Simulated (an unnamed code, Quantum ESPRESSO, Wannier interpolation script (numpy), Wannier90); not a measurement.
# FeNi: anisotropy of the anomalous Hall effect, part 2 of 2

The moments of FeNi are set along different axes. Does the Hall vector follow them, and does its size change?

unnamed code; PBE, plane waves, spinors with spin–orbit coupling; Wannier interpolation.

So far. Step 5 (The state with spin–orbit coupling, the unnamed code): The run ends ferromagnetic, in the typed pattern. Step 6 (Wannier functions): The run wrote the overlaps, projections and energies for the next step.

## (7) Sums over the zone

Level of this step: Wannier interpolation of PBE plane-wave DFT on spinors with spin-orbit coupling, norm-conserving fully relativistic potentials; rigid bands, intrinsic parts; majority spin along the axis (Wannier interpolation script (numpy)).

The script again builds its own model from the overlaps and sums it.

File berry.in:

```
seed = w
model = projections
fermi_energy = 18.00474
temperature = 200
threads = 2
electrons = 18
moments = 2.656 0.000 0.000  0.724 -0.000 0.000
meshes = 15 15 12  30 30 24  50 50 40
reduce_mesh = true
outer_window = 9.1 64.26
frozen_window = 9.1 21.00
subspace_iterations = 15
spread_steps = 150
start = atomic
broadening = 0.05
plane = -0.5 -0.0 -0.5  1 0 0  0 0 1
plane_points = 61
node_window = 0.2
node_mesh = 14
tight_binding_limit = true
bands_file = bands.tsv
path = 0 0 0  0 0.5 0  0.5 0.5 0  0 0 0  0 0 0.5  0 0.5 0.5
check_window = 1.5
```

On the command line:

```bash
$ python berry.py berry.in
```

The log of the run:

```text
Wannier interpolation of Berry-phase quantities

 bands 88, functions 36, k-points 100 (5 5 4), neighbours 6
 states in the outer window: 58 to 70; frozen: 20 to 24
 subspace: Omega_I = 20.0470 A^2 after 15 iterations; least singular value of the projections 7.46e-02; spread descent 30 steps; share on the trial orbitals 0.9902
 total spread 32.6254 A^2
   n      centre (A)                     spread (A^2)
   1    0.0000    0.0000    0.0000     1.3861
   2    0.0000    0.0000    0.0000     1.3861
   3    0.0000    0.0000    0.0000     1.5809
   4    0.0000    0.0000    0.0000     1.5809
   5    0.0000    0.0000    0.0000     1.5710
   6    0.0000    0.0000    0.0000     1.5710
[...]
sums are averaged over 8 operations of the point group (4 with time reversal)
 Fermi level of the model for 18 electrons at 200 K: 18.0721 eV (+67 meV from the typed one)

 bands on the path within 1.5 eV of the Fermi level: miss against the run's own, r.m.s. 14.4 meV, largest 99 meV (1453 levels)
 model ready after 24 s

 anomalous Hall conductivity at the Fermi level (S/cm)
   mesh            T = 0: yz          zx          xy    |  T: yz          zx          xy       seconds   points summed
   15   15   12       -204.4         0.0         0.0  |      -125.9         0.0         0.0       7.6      2700
   30   30   24       -257.8         0.0         0.0  |      -322.7         0.0         0.0      16.9      6400
   50   50   40       -514.7         0.0         0.0  |      -385.5         0.0         0.0      56.8     21600
 mesh 15 15 12: spin Hall z:xy x:yz y:zx     455.5     -24.5     126.1; orbital    1519.6    2424.9    1826.4; Nernst   0.655   0.000   0.000
 mesh 30 30 24: spin Hall z:xy x:yz y:zx      72.7      67.3     212.7; orbital    1469.1    2181.9    1805.1; Nernst  -4.962   0.000   0.000
 mesh 50 50 40: spin Hall z:xy x:yz y:zx      43.9      68.5     150.6; orbital    1470.3    2216.7    1822.6; Nernst  -0.108   0.000   0.000
 without the off-diagonal position elements, mesh 30 30 24, at T:      -318.2         0.0         0.0
 largest part removed by the averaging on the shifted mesh 15 15 12 (noise of model and mesh): ahc 5, shc 269, ohc 19

 at the Fermi level, T = 200 K: states below 18.007, density of states 1.344 /eV a cell
 anomalous Nernst conductivity yz zx xy (A/(m K)):    -0.108     0.000     0.000
 plasma energies xx yy zz (eV):    6.564    6.577    6.181
 spin moment of the model (muB):    3.373    0.000    0.000
 orbital moment about the atoms (muB):   0.1005   0.0000   0.0000
 spin Hall conductivity ((hbar/e) S/cm); rows current, columns field
   x         0.0        0.0        0.0
             0.0        0.0       68.5
             0.0      -62.8        0.0
   y         0.0        0.0     -280.6
             0.0        0.0        0.0
           150.6        0.0        0.0
   z         0.0       43.9        0.0
           -62.0        0.0        0.0
             0.0        0.0        0.0
 orbital (atom-centred) Hall conductivity ((hbar/e) S/cm); rows current, columns field
   x         0.0        0.0        0.0
             0.0        0.0     2216.7
             0.0    -1809.2        0.0
   y         0.0        0.0    -2109.6
             0.0        0.0        0.0
          1822.6        0.0        0.0
   z         0.0     1470.3        0.0
         -1478.4        0.0        0.0
             0.0        0.0        0.0
[...]
curvature map on 61 x 61 points: largest |Omega| x y z (A^2)        3.6        0.0        1.4

 touching points of neighbouring bands within 0.2 eV: 9 found (12 s; the search isn't exhaustive)
    k (fractional)              lower band  E-EF (eV)  Chern number
   0.5000   0.1502   0.0089       17       0.067 line or unresolved
   0.5000  -0.1351  -0.0450       17      -0.055 line or unresolved
  -0.3798   0.2994   0.1937       17       0.133 line or unresolved
   0.3798  -0.2994   0.1937       17       0.133 line or unresolved
   0.3798   0.2994  -0.1937       17       0.133 line or unresolved
  -0.4470   0.1644   0.0000       17       0.121       -1
  -0.3798  -0.2994   0.1937       17       0.133 line or unresolved
   0.3798  -0.2994  -0.1937       17       0.133 line or unresolved
   0.3798   0.2994   0.1937       17       0.133 line or unresolved

 done after 138 s
```

Wall time 2.3 min (2 threads of Arm Neoverse N1, shared host); peak memory 0.43 GiB.

Counting electrons on the dense mesh moves the Fermi energy by +67 meV from the typed one; the mesh and smearing of the self-consistent run and the miss of the model all enter. All sums of the script use the moved value.

The model follows the run's bands within 1.5 eV of the Fermi energy to 14 meV r.m.s. and 99 meV at worst, inside the 50 and 400 meV that were set as limits.

On the meshes from coarse to fine the Hall conductivity along the spin axis at 200 K reads -126, -323 and -385 S/cm. The last step changes it by about 16 %, so the sum is not converged.

On the meshes from coarse to fine the spin Hall component x:yz at 200 K reads -24, 67 and 68 (hbar/e) S/cm. The last step changes it by about 2 %.

T = 200 K, mesh [50, 50, 40]. Table of anomalous Hall conductivity, yz by shift of the Fermi energy, zero at the neutral filling:

| shift of the Fermi energy (eV) | anomalous Hall conductivity, yz (S/cm) |
| --- | --- |
| -1.50 | 966 |
| -1.40 | 428 |
| -1.30 | -577 |
| -1.20 | -617 |
| -1.10 | -629 |
| -1.00 | -1389 |
| -0.90 | -712 |
| -0.80 | -193 |
| -0.65 | -187 |
| -0.55 | -64.5 |
| -0.45 | -216 |
| -0.35 | -391 |
| -0.25 | -317 |
| -0.15 | -371 |
| -0.05 | -321 |
| 0.00 | -386 |
| 0.05 | -218 |
| 0.15 | -251 |
| 0.25 | -215 |
| 0.35 | -239 |
| 0.45 | -516 |
| 0.55 | -414 |
| 0.65 | -360 |
| 0.80 | -453 |
| 0.90 | -462 |
| 1.00 | -198 |
| 1.10 | 208 |
| 1.20 | 392 |
| 1.30 | -122 |
| 1.40 | -148 |
| 1.50 | 142 |

T = 200 K, mesh [50, 50, 40]. Table of spin Hall conductivity, x:yz by shift of the Fermi energy, zero at the neutral filling:

| shift of the Fermi energy (eV) | spin Hall conductivity, x:yz ((hbar/e) S/cm) |
| --- | --- |
| -1.50 | 151 |
| -1.40 | 145 |
| -1.35 | 170 |
| -1.25 | 356 |
| -1.20 | 557 |
| -1.10 | 1067 |
| -1.00 | 961 |
| -0.95 | 975 |
| -0.85 | 1052 |
| -0.75 | 852 |
| -0.70 | 626 |
| -0.60 | 454 |
| -0.55 | 391 |
| -0.45 | 311 |
| -0.35 | 206 |
| -0.30 | 176 |
| -0.20 | 121 |
| -0.10 | 83.2 |
| -0.05 | 74.4 |
| 0.00 | 68.5 |
| 0.05 | 60.8 |
| 0.10 | 59.6 |
| 0.20 | 51.5 |
| 0.30 | 47.7 |
| 0.35 | 41.9 |
| 0.45 | -60.5 |
| 0.55 | -54.9 |
| 0.60 | 4.9 |
| 0.70 | 27 |
| 0.75 | 42.1 |
| 0.85 | -152 |
| 0.95 | -71.3 |
| 1.00 | -29.6 |
| 1.10 | 156 |
| 1.20 | 228 |
| 1.25 | 229 |
| 1.35 | 86.7 |
| 1.40 | 63.9 |
| 1.50 | 256 |

## (8) Trends

| run | Hall conductivity along the spin axis (S/cm) | miss along the path near the Fermi energy, r.m.s. (eV) | Hall vector (S/cm) |
| --- | --- | --- | --- |
| spin along (0.00, 0.00, 1.00) | -153 | 0.0143 | (0, 0, -153) |
| spin along (1.00, 0.00, 0.00) | -386 | 0.0144 | (-386, 0, 0) |

## (9) What came out

| Property | Result |
| --- | --- |
| Hall conductivity along the spin axis, spin along (0.00, 0.00, 1.00) | -153 S/cm |
| Hall conductivity along the spin axis, spin along (1.00, 0.00, 0.00) | -386 S/cm, in doubt |

What this shows: The part along the spin axis is -153 and -386 S/cm for the axes in turn, a spread of 60 % of the largest, against a last mesh step of up to 63 S/cm. In doubt for spin along (0.00, 0.00, 1.00): the spin Hall value (not converged in the mesh; on the coarsest mesh the averaging over the point group removed a part that isn't small against it). In doubt for spin along (1.00, 0.00, 0.00): the Hall value (not converged in the mesh) and the spin Hall value (the coarsest mesh lies far off, so two meshes alone agree; on the coarsest mesh the averaging over the point group removed a part that isn't small against it). Some of the Wannier steps also ran the program's own minimisation, which isn't used in the sums. The free energy is lowest for spin along (0.00, 0.00, 1.00), by 0.100 meV a cell; on these meshes that difference is a rough guide at best. Only the intrinsic part is computed; wherever there are carriers, scattering adds side-jump and skew parts of either sign. The typed magnetic state was kept; it was not shown to be the lowest, and a real sample may order otherwise.

[Logs and program files are shortened in this print: banners, set-up blocks, solver, clock and traceback lines can be left out without a mark of their own.]

[Logs are printed without paths, hosts, clocks, repeated set-up lines and the standing remarks that a program may print on its own settings, such as how far it seeks lower states.]

[Hosts, paths, dates, database ids (printed as entryN), source tags and the programs' standing remarks are cut or masked in the printed files.]

[Where a cell is said to come from a database of computed structures, the database is the Materials Project.]

[Lattice constants of own cells that a recipe calls measured were typed without a cited source.]

[This study's Quantum ESPRESSO runs used version 7.5.]
